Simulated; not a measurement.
# Do the potentials matter for GW? SiO2 (I2_12_12_1) at Γ

Wanted: the error that frozen cores and pseudisation leave in GW for SiO2 (I2_12_12_1).

Main program and level: unnamed code; G0W0 on LDA, plane waves, several kinds of atomic data.

### 1. The structure

The structure is orthorhombic, space group I2_12_12_1 (No. 24). Conventional cell: a = 4.115 Å, b = 4.420 Å, c = 15.572 Å, α = 90.00°, β = 90.00°, γ = 90.00°. Nearest to Si lie 4 O at 1.62 to 1.63 Å. Nearest to Si lie 4 O at 1.62 to 1.64 Å. Nearest to O lie 2 Si at 1.62 to 1.63 Å. O has 2 Si at 1.62 Å nearest. O has 2 Si at 1.64 Å nearest. Farther neighbours and most contacts between anions are not listed.

Structure file:

```cif
data_structure
_symmetry_space_group_name_H-M 'I2_12_12_1'
_symmetry_Int_Tables_number 24
_cell_length_a 4.1154
_cell_length_b 4.4201
_cell_length_c 15.5724
_cell_angle_alpha 90.000
_cell_angle_beta 90.000
_cell_angle_gamma 90.000
_cell_volume 283.27
loop_
_atom_site_label
_atom_site_type_symbol
_atom_site_symmetry_multiplicity
_atom_site_Wyckoff_symbol
_atom_site_fract_x
_atom_site_fract_y
_atom_site_fract_z
_atom_site_occupancy
Si1 Si 4 c 0.50000 0.75000 0.81079 1
Si2 Si 4 c 0.00000 0.25000 0.56276 1
O1 O 8 d 0.23953 0.07180 0.62843 1
O2 O 4 a 0.32920 0.50000 0.75000 1
O3 O 4 b 0.25000 0.56295 0.00000 1
```

Geometry: measured cell, ions relaxed with LDA. The runs that relaxed it are not among those shown.

### 2. PAW set soft_1 data

Now the one-shot GW correction: screening in the RPA, then the self-energy of the levels asked for. This step takes PAW set soft_1 files.

This step: G0W0 on LDA, plane waves, PAW; PAW set soft_1.

Input file input.yaml:

```yaml
crystal:
  lattice:
    - [-2.0577, 2.21005, 7.7862]
    - [2.0577, -2.21005, 7.7862]
    - [2.0577, 2.21005, -7.7862]
  atoms:
    - { symbol: Si, position: [0.5607868973, 0.8107868973, 0.75] }
    - { symbol: Si, position: [0.9392131027, 0.6892131027, 0.25] }
    - { symbol: Si, position: [0.8127622467, 0.0627622467, 0.75] }
    - { symbol: Si, position: [0.6872377533, 0.4372377533, 0.25] }
    - { symbol: O, position: [0.7002343136, 0.367965519, 0.8113341253] }
    - { symbol: O, position: [0.0566313938, 0.8889001883, 0.6886658747] }
    - { symbol: O, position: [0.7997656864, 0.6110998117, 0.6677312054] }
    - { symbol: O, position: [0.4433686062, 0.132034481, 0.8322687946] }
    - { symbol: O, position: [0.25, 0.5792044113, 0.3292044113] }
    - { symbol: O, position: [0.75, 0.9207955887, 0.1707955887] }
    - { symbol: O, position: [0.5629544324, 0.75, 0.3129544324] }
    - { symbol: O, position: [0.9370455676, 0.25, 0.1870455676] }
kpoints:
  mp_grid: { grid: [4, 4, 4] }
hamiltonian:
  xc: lda
  pseudopotentials: { kind: paw, paw: { folder: soft_1 }, xc_functional: pbe }
scf:
  occupations: { method: fixed }
gw:
  n_empty_bands: 590
  ecut_chi: 150.0
  qp_bands: [v6, c3]
  qp_kpoints: [[0, 0, 0]]
  screening: { model: contour_deformation }
```

Command:

```bash
$ dft run input.yaml --threads 4 --pin off --max-ram 138240MiB --backend cuda --events-out ev --progress --plain --runs-dir out --devices 1 --max-vram 26GiB
```

Numbers of over 12 decimals in the logs are rounded to 6 here.

The program printed:

```text
GPUs: using 1 of 1 available (devices: 1).
Engine: dft, x86_64-unknown-linux-gnu
Pseudopotentials: kind: paw
Pseudopotential: Si, paw, valence charge 4, recommended cutoff 420 eV (normal), soft_1/Si.paw
Pseudopotential: O, paw, valence charge 6, recommended cutoff 420 eV (normal), soft_1/O.paw
Functional definition: SPW92
  exchange = slater_x
  correlation = pw_c
device memory: the entry about to start is reckoned to put 5.5 GiB on a device that reports 71.4 GiB free (of which the cap on the GPU budget leaves the run 26.0 GiB)
GPU FFT provider: cuFFT
GPU libraries: cuBLAS 13.8.2, cuFFT 12.4.0, cuSOLVER 12.3.4
Crystal: 12 atoms, lattice volume = 141.635 Å³
Basis set: ecut = 420 eV, 2739 PW (Γ)
Bands: 44, of which v1, the nominal top of the filled ones, is band 32 counted from 1 (31 counted from 0)
Symmetry: 4 space group operations
Space group: I212121 (ITA 24), of the structure as read, at distance tolerance 5.2e-5 Å
k-points: 18 of 64 (time reversal used)
Non-local potential: Si, projectors of the file, l = 0: 2, l = 1: 2, l = 2: 1
Non-local potential: O, projectors of the file, l = 0: 2, l = 1: 2, l = 2: 1
PAW form: soft (Blöchl's): semilocal exchange-correlation on the pseudo side does not see the compensation charge
PAW frozen core: Si, regenerated for the run's functional, and the local potential with it (the file was generated under x = pbe(κ = 0.804, μ = 0.219515), c = pbe(β = 0.066725))
PAW frozen core: O, regenerated for the run's functional, and the local potential with it (the file was generated under x = pbe(κ = 0.804, μ = 0.219515), c = pbe(β = 0.066725))
PAW one-centre angular grid: Si, 110 points (default); XC on 64 Gauss nodes
PAW one-centre angular grid: O, 110 points (default); XC on 64 Gauss nodes
Initial density: superposition of atomic densities (chi_scale 0.1, normalization cell, long waves kept (reshape's long-wave potential 0.04 eV rms))
Initial wavefunctions: pseudopotential atomic-orbital guess
GPU buffer pool allocated for 216000 grid points (all kernels)
GPU transforms: local potential and band sums: pruned to the plane-wave sphere, on 60×60×60
Functional: x = slater, c = lda
SCF iter   1: F=—  HF=-6894.859217 eV  |F-HF|=—  |Δ(HF+E_count)|=         —  Δρ=1.24e-1  dr2=1.94e1  ethr=3.10e-3  ⟨swp⟩=5.0  Hψ=3238  notcnv=0  defer=154
preconditioner: auto → Resta (q_TF=auto, 2.390 Å⁻¹)  ε∞=3.0  [insulator: Δε(μ)=6.776 eV  Ē_g=17.630 eV  n_scr=32 (ndim 8)  ℏωp=25.0 eV  f_vac=0.007  ε∞_Penn≈3.0]
SCF iter   2: F=—  HF=-6889.419193 eV  |F-HF|=—  |Δ(HF+E_count)|=    5.44e0  Δρ=4.37e-2  dr2=1.26e0  ethr=3.10e-3  ⟨swp⟩=3.2  Hψ=1701  notcnv=0  defer=164
SCF iter   3: F=—  HF=-6889.130597 eV  |F-HF|=—  |Δ(HF+E_count)|=   2.89e-1  Δρ=2.05e-2  dr2=3.63e-1  ethr=1.96e-3  ⟨swp⟩=2.0  Hψ=740  notcnv=0  defer=175
SCF iter   4: F=—  HF=-6889.044497 eV  |F-HF|=—  |Δ(HF+E_count)|=   8.61e-2  Δρ=1.67e-3  dr2=2.86e-3  ethr=5.66e-4  ⟨swp⟩=2.8  Hψ=1198  notcnv=0  defer=179
SCF iter   5: F=—  HF=-6889.046127 eV  |F-HF|=—  |Δ(HF+E_count)|=   1.63e-3  Δρ=1.04e-3  dr2=1.09e-3  ethr=4.47e-6  ⟨swp⟩=2.5  Hψ=1327  notcnv=0  defer=180
SCF iter   6: F=—  HF=-6889.045909 eV  |F-HF|=—  |Δ(HF+E_count)|=   2.18e-4  Δρ=2.39e-4  dr2=7.17e-5  ethr=1.71e-6  ⟨swp⟩=2.0  Hψ=1260  notcnv=0  defer=180
SCF iter   7: F=—  HF=-6889.045907 eV  |F-HF|=—  |Δ(HF+E_count)|=   2.66e-6  Δρ=4.80e-5  dr2=3.27e-6  ethr=1.12e-7  ⟨swp⟩=2.0  Hψ=1211  notcnv=0  defer=161
SCF iter   8: F=—  HF=-6889.045908 eV  |F-HF|=—  |Δ(HF+E_count)|=   1.34e-6  Δρ=2.96e-5  dr2=9.11e-7  ethr=5.10e-9  ⟨swp⟩=2.0  Hψ=1158  notcnv=0  defer=163
SCF iter   9: F=-6889.045908 eV  HF=-6889.045908 eV  |F-HF|=1.00e-8  |Δ(HF+E_count)|=   1.53e-7  Δρ=7.36e-6  dr2=6.85e-8  ethr=1.56e-10  ⟨swp⟩=15.2  Hψ=4972  notcnv=0
SCF 1 converged in 9 iterations: F = -6889.045908 eV  dr2 = 6.85e-8
[...]
device memory: the entry about to start is reckoned to put 7.0 GiB on a device that reports 71.4 GiB free (of which the cap on the GPU budget leaves the run 26.0 GiB)
NSCF: frozen V_eff on 18 k-points
[...]
device memory: the entry about to start is reckoned to put 11.0 GiB on a device that reports 71.4 GiB free (of which the cap on the GPU budget leaves the run 26.0 GiB)
NSCF: frozen V_eff on 18 k-points
G₀W₀ screening: q 1/18
[... further progress lines ...]
device memory: the entry about to start is reckoned to put 1.3 GiB on a device that reports 68.5 GiB free (of which the cap on the GPU budget leaves the run 26.0 GiB)
NSCF: frozen V_eff on 1 k-points
device memory: the entry about to start is reckoned to put 1.3 GiB on a device that reports 68.4 GiB free (of which the cap on the GPU budget leaves the run 26.0 GiB)
NSCF: frozen V_eff on 1 k-points
device memory: the entry about to start is reckoned to put 1.3 GiB on a device that reports 68.4 GiB free (of which the cap on the GPU budget leaves the run 26.0 GiB)
NSCF: frozen V_eff on 1 k-points
SCF converged after 9 iterations
Free energy (F): -6889.045908 eV
Harris-Foulkes:  -6889.045908 eV  (|F-HF|=1.00e-8)
Internal energy: -6889.045908 eV  (E = F + TS)
E sigma→0 (E₀):  -6889.045908 eV
Fermi energy:    2.735069 eV
--- Per-component energies (eV) ---
  E_band       = -249.474846
  E_kinetic    = 1546.558152
  E_local      = -3756.016596  (includes V_loc(G=0)·N_el)
  E_nonlocal   = 527.859477
  E_hartree    = 1364.688596
  E_xc         = -792.098015
  E_vxc        = -923.041717  (∫ρ·V_xc dr)
  E_paw        = -3162.530302  (= ΣΔE_a)
  E_vpaw       = -374.216731  (= ΣTr[D̂ρ^β])
  E_aug_tail   = 0.006752  (compensation charges beyond the density's cutoff)
  E_ewald      = -2618.626666
  E_core_change = 1.112695  (= ΣΔE_core)
  E_smearing   = -0.000000  (= −TS)
  E_closure    = -0.000000  (closes the sum)
  Σ components = -6889.045908   (vs F -6889.045908, Δ=0.00e0)
--- Band table (eV; the first three rows and the last of 18) ---
  k-point 0: bands = [... 28 lower, 2.3663, 2.5430, 2.5802, 2.6885, 8.1358, 10.2741, 10.3624, 11.1313, ... 8 higher]
  k-point 1: bands = [... 28 lower, 2.2586, 2.4313, 2.6223, 2.6640, 9.7245, 10.7300, 11.2998, 11.5635, ... 8 higher]
  k-point 2: bands = [... 28 lower, 2.4255, 2.5357, 2.6970, 2.7351, 11.0257, 11.0701, 11.9928, 12.1134, ... 8 higher]
  k-point 17: bands = [... 28 lower, 2.3860, 2.5370, 2.5579, 2.7085, 8.9631, 9.6902, 10.1046, 10.5727, ... 8 higher]
--- G₀W₀: contour deformation, 6 samples at zero and on the imaginary axis and 1 off it, 64 q-points, 590 empty bands' worth ---
  eigenvalues of the whole cell's RPA ε∞ on this k-mesh (on a slab, of 1 + 4πα/V) = 2.3247, 2.5886, 2.6480; static W/v taken at q = 0 is 0.405213
    ik  band        ε_KS         Σx   Σc(E_QP)       V_xc       Z   E_QP_lin       E_QP  E_QP is
     0    27      1.3537   -25.9351     4.1476   -20.1258  0.7990    -0.3332    -0.3079  root
     0    28      2.1150   -26.3582     4.2456   -20.5189  0.7973     0.4981     0.5214  root
     0    29      2.3663   -26.2453     4.2778   -20.3506  0.7971     0.7253     0.7495  root
     0    30      2.5430   -26.4064     4.2409   -20.5536  0.7992     0.9082     0.9311  root
     0    31      2.5802   -26.5544     4.3010   -20.6773  0.7965     0.9815     1.0042  root
     0    32      2.6885   -26.5671     4.2337   -20.7644  0.7981     1.0977     1.1195  root
     0    33      8.1358    -8.9534    -3.6871   -14.1852  0.8552     9.6932     9.6805  root
     0    34     10.2741    -6.1686    -3.9301   -11.7260  0.8576    11.9173    11.9014  root
     0    35     10.3624    -8.2860    -4.0327   -14.1782  0.8428    12.2454    12.2219  root
```

Elapsed: 29 s, on 1 × NVIDIA H100 80GB HBM3 (shared by 3 runs) with 4 threads of AMD EPYC 7R13 (Zen 3), shared host; peak memory 2 GiB.

Numbers from this step:

```
bands summed                                 : 622
RPA ε∞ on this mesh (eigenvalues)            : 2.325, 2.589, 2.648
plane waves in the screening matrix          : 591
q-points in the mesh                         : 64
least direct G0W0 gap on the computed points : 8.561 eV
```

### 3. Hard PAW data

This step: G0W0 on LDA, plane waves, PAW.

Changes to input.yaml since step 2:

```diff
@@ -22,3 +22,3 @@
   xc: lda
-  pseudopotentials: { kind: paw, paw: { folder: soft_1 }, xc_functional: pbe }
+  pseudopotentials: { kind: paw, source: dft }
 scf:
```

The program printed:

```text
GPUs: using 1 of 1 available (devices: 1).
[...]
GPU FFT provider: cuFFT
GPU libraries: cuBLAS 13.8.2, cuFFT 12.4.0, cuSOLVER 12.3.4
Crystal: 12 atoms, lattice volume = 141.635 Å³
Basis set: ecut = 930 eV, 9103 PW (Γ)
Bands: 44, of which v1, the nominal top of the filled ones, is band 32 counted from 1 (31 counted from 0)
[... 1 set-up line left out ...]
[...]
k-points: 18 of 64 (time reversal used)
[...]
GPU buffer pool allocated for 884736 grid points (all kernels)
[...]
SCF iter   1: F=—  HF=-6894.951017 eV  |F-HF|=—  |Δ(HF+E_count)|=         —  Δρ=1.26e-1  dr2=1.97e1  ethr=3.10e-3  ⟨swp⟩=5.8  Hψ=3728  notcnv=0  defer=157
[...]
SCF iter   9: F=-6888.802880 eV  HF=-6888.802880 eV  |F-HF|=1.56e-8  |Δ(HF+E_count)|=   1.67e-7  Δρ=7.53e-6  dr2=6.92e-8  ethr=1.56e-10  ⟨swp⟩=18.1  Hψ=4929  notcnv=0
SCF 1 converged in 9 iterations: F = -6888.802880 eV  dr2 = 6.92e-8
[...]
NSCF: frozen V_eff on 18 k-points
[...]
G₀W₀ screening: q 1/18
[... further progress lines ...]
[...]
SCF converged after 9 iterations
Free energy (F): -6888.802880 eV
[...]
Internal energy: -6888.802880 eV  (E = F + TS)
E sigma→0 (E₀):  -6888.802880 eV
Fermi energy:    2.755259 eV
[...]
--- Band table (eV; the first three rows and the last of 18) ---
  k-point 0: bands = [... 28 lower, 2.3876, 2.5650, 2.5999, 2.7092, 8.1604, 10.2899, 10.3747, 11.1573, ... 8 higher]
  k-point 1: bands = [... 28 lower, 2.2787, 2.4527, 2.6428, 2.6849, 9.7490, 10.7435, 11.3181, 11.5791, ... 8 higher]
  k-point 2: bands = [... 28 lower, 2.4466, 2.5567, 2.7173, 2.7553, 11.0388, 11.0827, 12.0178, 12.1387, ... 8 higher]
  k-point 17: bands = [... 28 lower, 2.4075, 2.5585, 2.5789, 2.7289, 8.9869, 9.7170, 10.1159, 10.5871, ... 8 higher]
[...]
0    27      1.3717   -25.8919     4.1109   -20.0924  0.7988    -0.3431    -0.3169  root
     0    28      2.1339   -26.3222     4.2074   -20.4903  0.7971     0.4851     0.5094  root
     0    29      2.3876   -26.2360     4.2410   -20.3399  0.7970     0.7072     0.7325  root
     0    30      2.5650   -26.3983     4.2031   -20.5432  0.7991     0.8890     0.9131  root
     0    31      2.5999   -26.5454     4.2630   -20.6669  0.7965     0.9606     0.9845  root
     0    32      2.7092   -26.5530     4.1948   -20.7507  0.7980     1.0788     1.1017  root
     0    33      8.1604    -8.9259    -3.6898   -14.1601  0.8553     9.7174     9.7047  root
     0    34     10.2899    -6.0394    -3.9545   -11.6378  0.8575    11.9500    11.9338  root
     0    35     10.3747    -8.2002    -4.0616   -14.1119  0.8426    12.2479    12.2247  root
```

It took 56 s on 1 × NVIDIA H100 80GB HBM3 (shared by 3 runs) with 4 threads; peak memory 3.5 GiB; 91 s of CPU time.

Numbers from this step:

- bands summed: 622
- RPA ε∞ on this mesh (eigenvalues): 2.323, 2.585, 2.644
- plane waves in the screening matrix: 591
- q-points in the mesh: 64
- least direct G0W0 gap on the computed points: 8.603 eV

### 4. Norm-conserving data

This step: G0W0 on LDA, plane waves, norm-conserving pseudopotentials.

Changes to input.yaml since step 3:

```diff
@@ -22,3 +22,3 @@
   xc: lda
-  pseudopotentials: { kind: paw, source: dft }
+  pseudopotentials: { kind: nc }
 scf:
```

The program printed:

```text
GPUs: using 1 of 1 available (devices: 1).
[...]
GPU FFT provider: cuFFT
GPU libraries: cuBLAS 13.8.2, cuFFT 12.4.0, cuSOLVER 12.3.4
Crystal: 12 atoms, lattice volume = 141.635 Å³
Basis set: ecut = 1142.878222 eV, 12373 PW (Γ)
Bands: 44, of which v1, the nominal top of the filled ones, is band 32 counted from 1 (31 counted from 0)
[... 1 set-up line left out ...]
[...]
k-points: 18 of 64 (time reversal used)
[...]
0    30      2.5592   -26.4782     4.2249   -20.6004  0.7992     0.8821     0.9063  root
     0    31      2.5899   -26.6179     4.2843   -20.7160  0.7965     0.9484     0.9723  root
     0    32      2.6985   -26.6357     4.2168   -20.8086  0.7981     1.0652     1.0882  root
     0    33      8.1821    -9.0184    -3.6863   -14.2634  0.8554     9.7537     9.7408  root
     0    34     10.2934    -6.1690    -3.9362   -11.7392  0.8579    11.9433    11.9273  root
     0    35     10.3772    -8.2866    -4.0386   -14.1849  0.8432    12.2601    12.2368  root
[key lines of the parts left out:]
SCF converged after 10 iterations
Free energy (F): -4072.961929 eV
Fermi energy:    2.744277 eV
```

It took 76 s on 1 × NVIDIA H100 80GB HBM3 (shared by 3 runs) with 4 threads; peak memory 4.1 GiB.

This step gave:

```
bands summed                                 : 622
RPA ε∞ on this mesh (eigenvalues)            : 2.315, 2.576, 2.635
plane waves in the screening matrix          : 591
least direct G0W0 gap on the computed points : 8.653 eV
```

### 5. All-electron data

This step: G0W0 on LDA, plane waves, all-electron datasets made for the crystal.

Changes to input.yaml since step 4:

```diff
@@ -22,3 +22,3 @@
   xc: lda
-  pseudopotentials: { kind: nc }
+  pseudopotentials: { kind: all_electron }
 scf:
```

The program printed:

```text
GPUs: using 1 of 1 available (devices: 1).
[...]
GPU FFT provider: cuFFT
GPU libraries: cuBLAS 13.8.2, cuFFT 12.4.0, cuSOLVER 12.3.4
Crystal: 12 atoms, lattice volume = 141.635 Å³
Basis set: ecut = 2640 eV, 43607 PW (Γ)
Bands: 72, of which v1, the nominal top of the filled ones, is band 60 counted from 1 (59 counted from 0)
[... 1 set-up line left out ...]
[...]
k-points: 18 of 64 (time reversal used)
[...]
0    58      3.5295   -26.4148     4.2096   -20.5577  0.8000     1.8581     1.8820  root
     0    59      3.5691   -26.5608     4.2698   -20.6798  0.7973     1.9343     1.9579  root
     0    60      3.6755   -26.5738     4.2016   -20.7668  0.7989     2.0475     2.0702  root
     0    61      9.1313    -8.9598    -3.7396   -14.1918  0.8563    10.6354    10.6238  root
     0    62     11.2556    -6.1447    -3.9845   -11.7033  0.8587    12.8442    12.8296  root
     0    63     11.3465    -8.2702    -4.1001   -14.1649  0.8439    13.1625    13.1411  root
[key lines of the parts left out:]
SCF converged after 9 iterations
Free energy (F): -47763.084328 eV
Fermi energy:    3.722866 eV
```

Run time: 3.4 min. Hardware: 1 × NVIDIA H100 80GB HBM3 (shared by 3 runs) with 4 threads; peak memory 11 GiB; 6.5 min of CPU time.

This step gave:

```
bands summed                                 : 650
RPA ε∞ on this mesh (eigenvalues)            : 2.332, 2.602, 2.663
plane waves in the screening matrix          : 591
least direct G0W0 gap on the computed points : 8.554 eV
```

### 6. The levels at Γ

LDA levels at Γ, in eV from the top filled level at Γ, which need not be the valence top:

```
band  PAW set soft_1  hard PAW  norm-conserving  all-electron
  v6          -1.335    -1.338           -1.340        -1.340
  v5          -0.573    -0.575           -0.581        -0.575
  v4          -0.322    -0.322           -0.319        -0.322
  v3          -0.145    -0.144           -0.139        -0.146
  v2          -0.108    -0.109           -0.109        -0.106
  v1           0.000     0.000            0.000         0.000
  c1           5.447     5.451            5.484         5.456
  c2           7.586     7.581            7.595         7.580
  c3           7.674     7.666            7.679         7.671
```

G0W0 levels at Γ, in eV from the top filled level at Γ, which need not be the valence top:

```
band  PAW set soft_1  hard PAW  norm-conserving  all-electron
  v6          -1.427    -1.419           -1.426        -1.431
  v5          -0.598    -0.592           -0.603        -0.600
  v4          -0.370    -0.369           -0.364        -0.369
  v3          -0.188    -0.189           -0.182        -0.188
  v2          -0.115    -0.117           -0.116        -0.112
  v1           0.000     0.000            0.000         0.000
  c1           8.561     8.603            8.653         8.554
  c2          10.782    10.832           10.839        10.759
  c3          11.102    11.123           11.149        11.071
```

Times are wall times on 1 × NVIDIA H100 80GB HBM3 (shared by 3 runs) with 4 threads of AMD EPYC 7R13 (Zen 3), shared host, good to a factor of about two.

```
           data  cutoff (eV)  plane waves  electrons     time  host memory (GiB)
 PAW set soft_1          420         2739       64.0     29 s                2.0
       hard PAW          930         9103       64.0     56 s                3.5
norm-conserving         1143        12373       64.0     76 s                4.1
   all-electron         2640        43607      120.0  3.4 min                 11
```

### 7. Results

```
PAW set soft_1  : direct gap at Γ 8.56 eV (start 5.45 eV)
hard PAW        : direct gap at Γ 8.60 eV (start 5.45 eV)
norm-conserving : direct gap at Γ 8.65 eV (start 5.48 eV)
all-electron    : direct gap at Γ 8.55 eV (start 5.46 eV)
settings        : 4×4×4 mesh, 590 empty bands, screening to 150 eV
```

What this shows: Against the all-electron run, the direct G0W0 gap at Γ differs by +0.01 eV (PAW set soft_1), +0.05 eV (hard PAW) and +0.10 eV (norm-conserving), and the starting gap by −0.01, −0.005 and +0.03 eV. The largest difference in any level is +0.10 eV, for c1 on norm-conserving data. All runs share mesh, empty bands and screening cutoff, which are modest; harder data converge more slowly in bands, so part of the differences is basis error.

[Paths, hosts, dates, memory and timing lines, banners, echoed tables and standing remarks are left out of the program output.]

[Logs are printed without paths, hosts, clocks, repeated set-up lines and the standing remarks that a program may print on its own settings, such as how far it seeks lower states.]

[Runs of the session that timed out or met a known fault of the program may be left out.]

[Cells called generated may have been cut or substituted from an entry of the Crystallography Open Database or the Materials Project.]

[Hosts, paths, dates, database ids (printed as entryN), source tags and the programs' standing remarks are cut or masked in the printed files.]
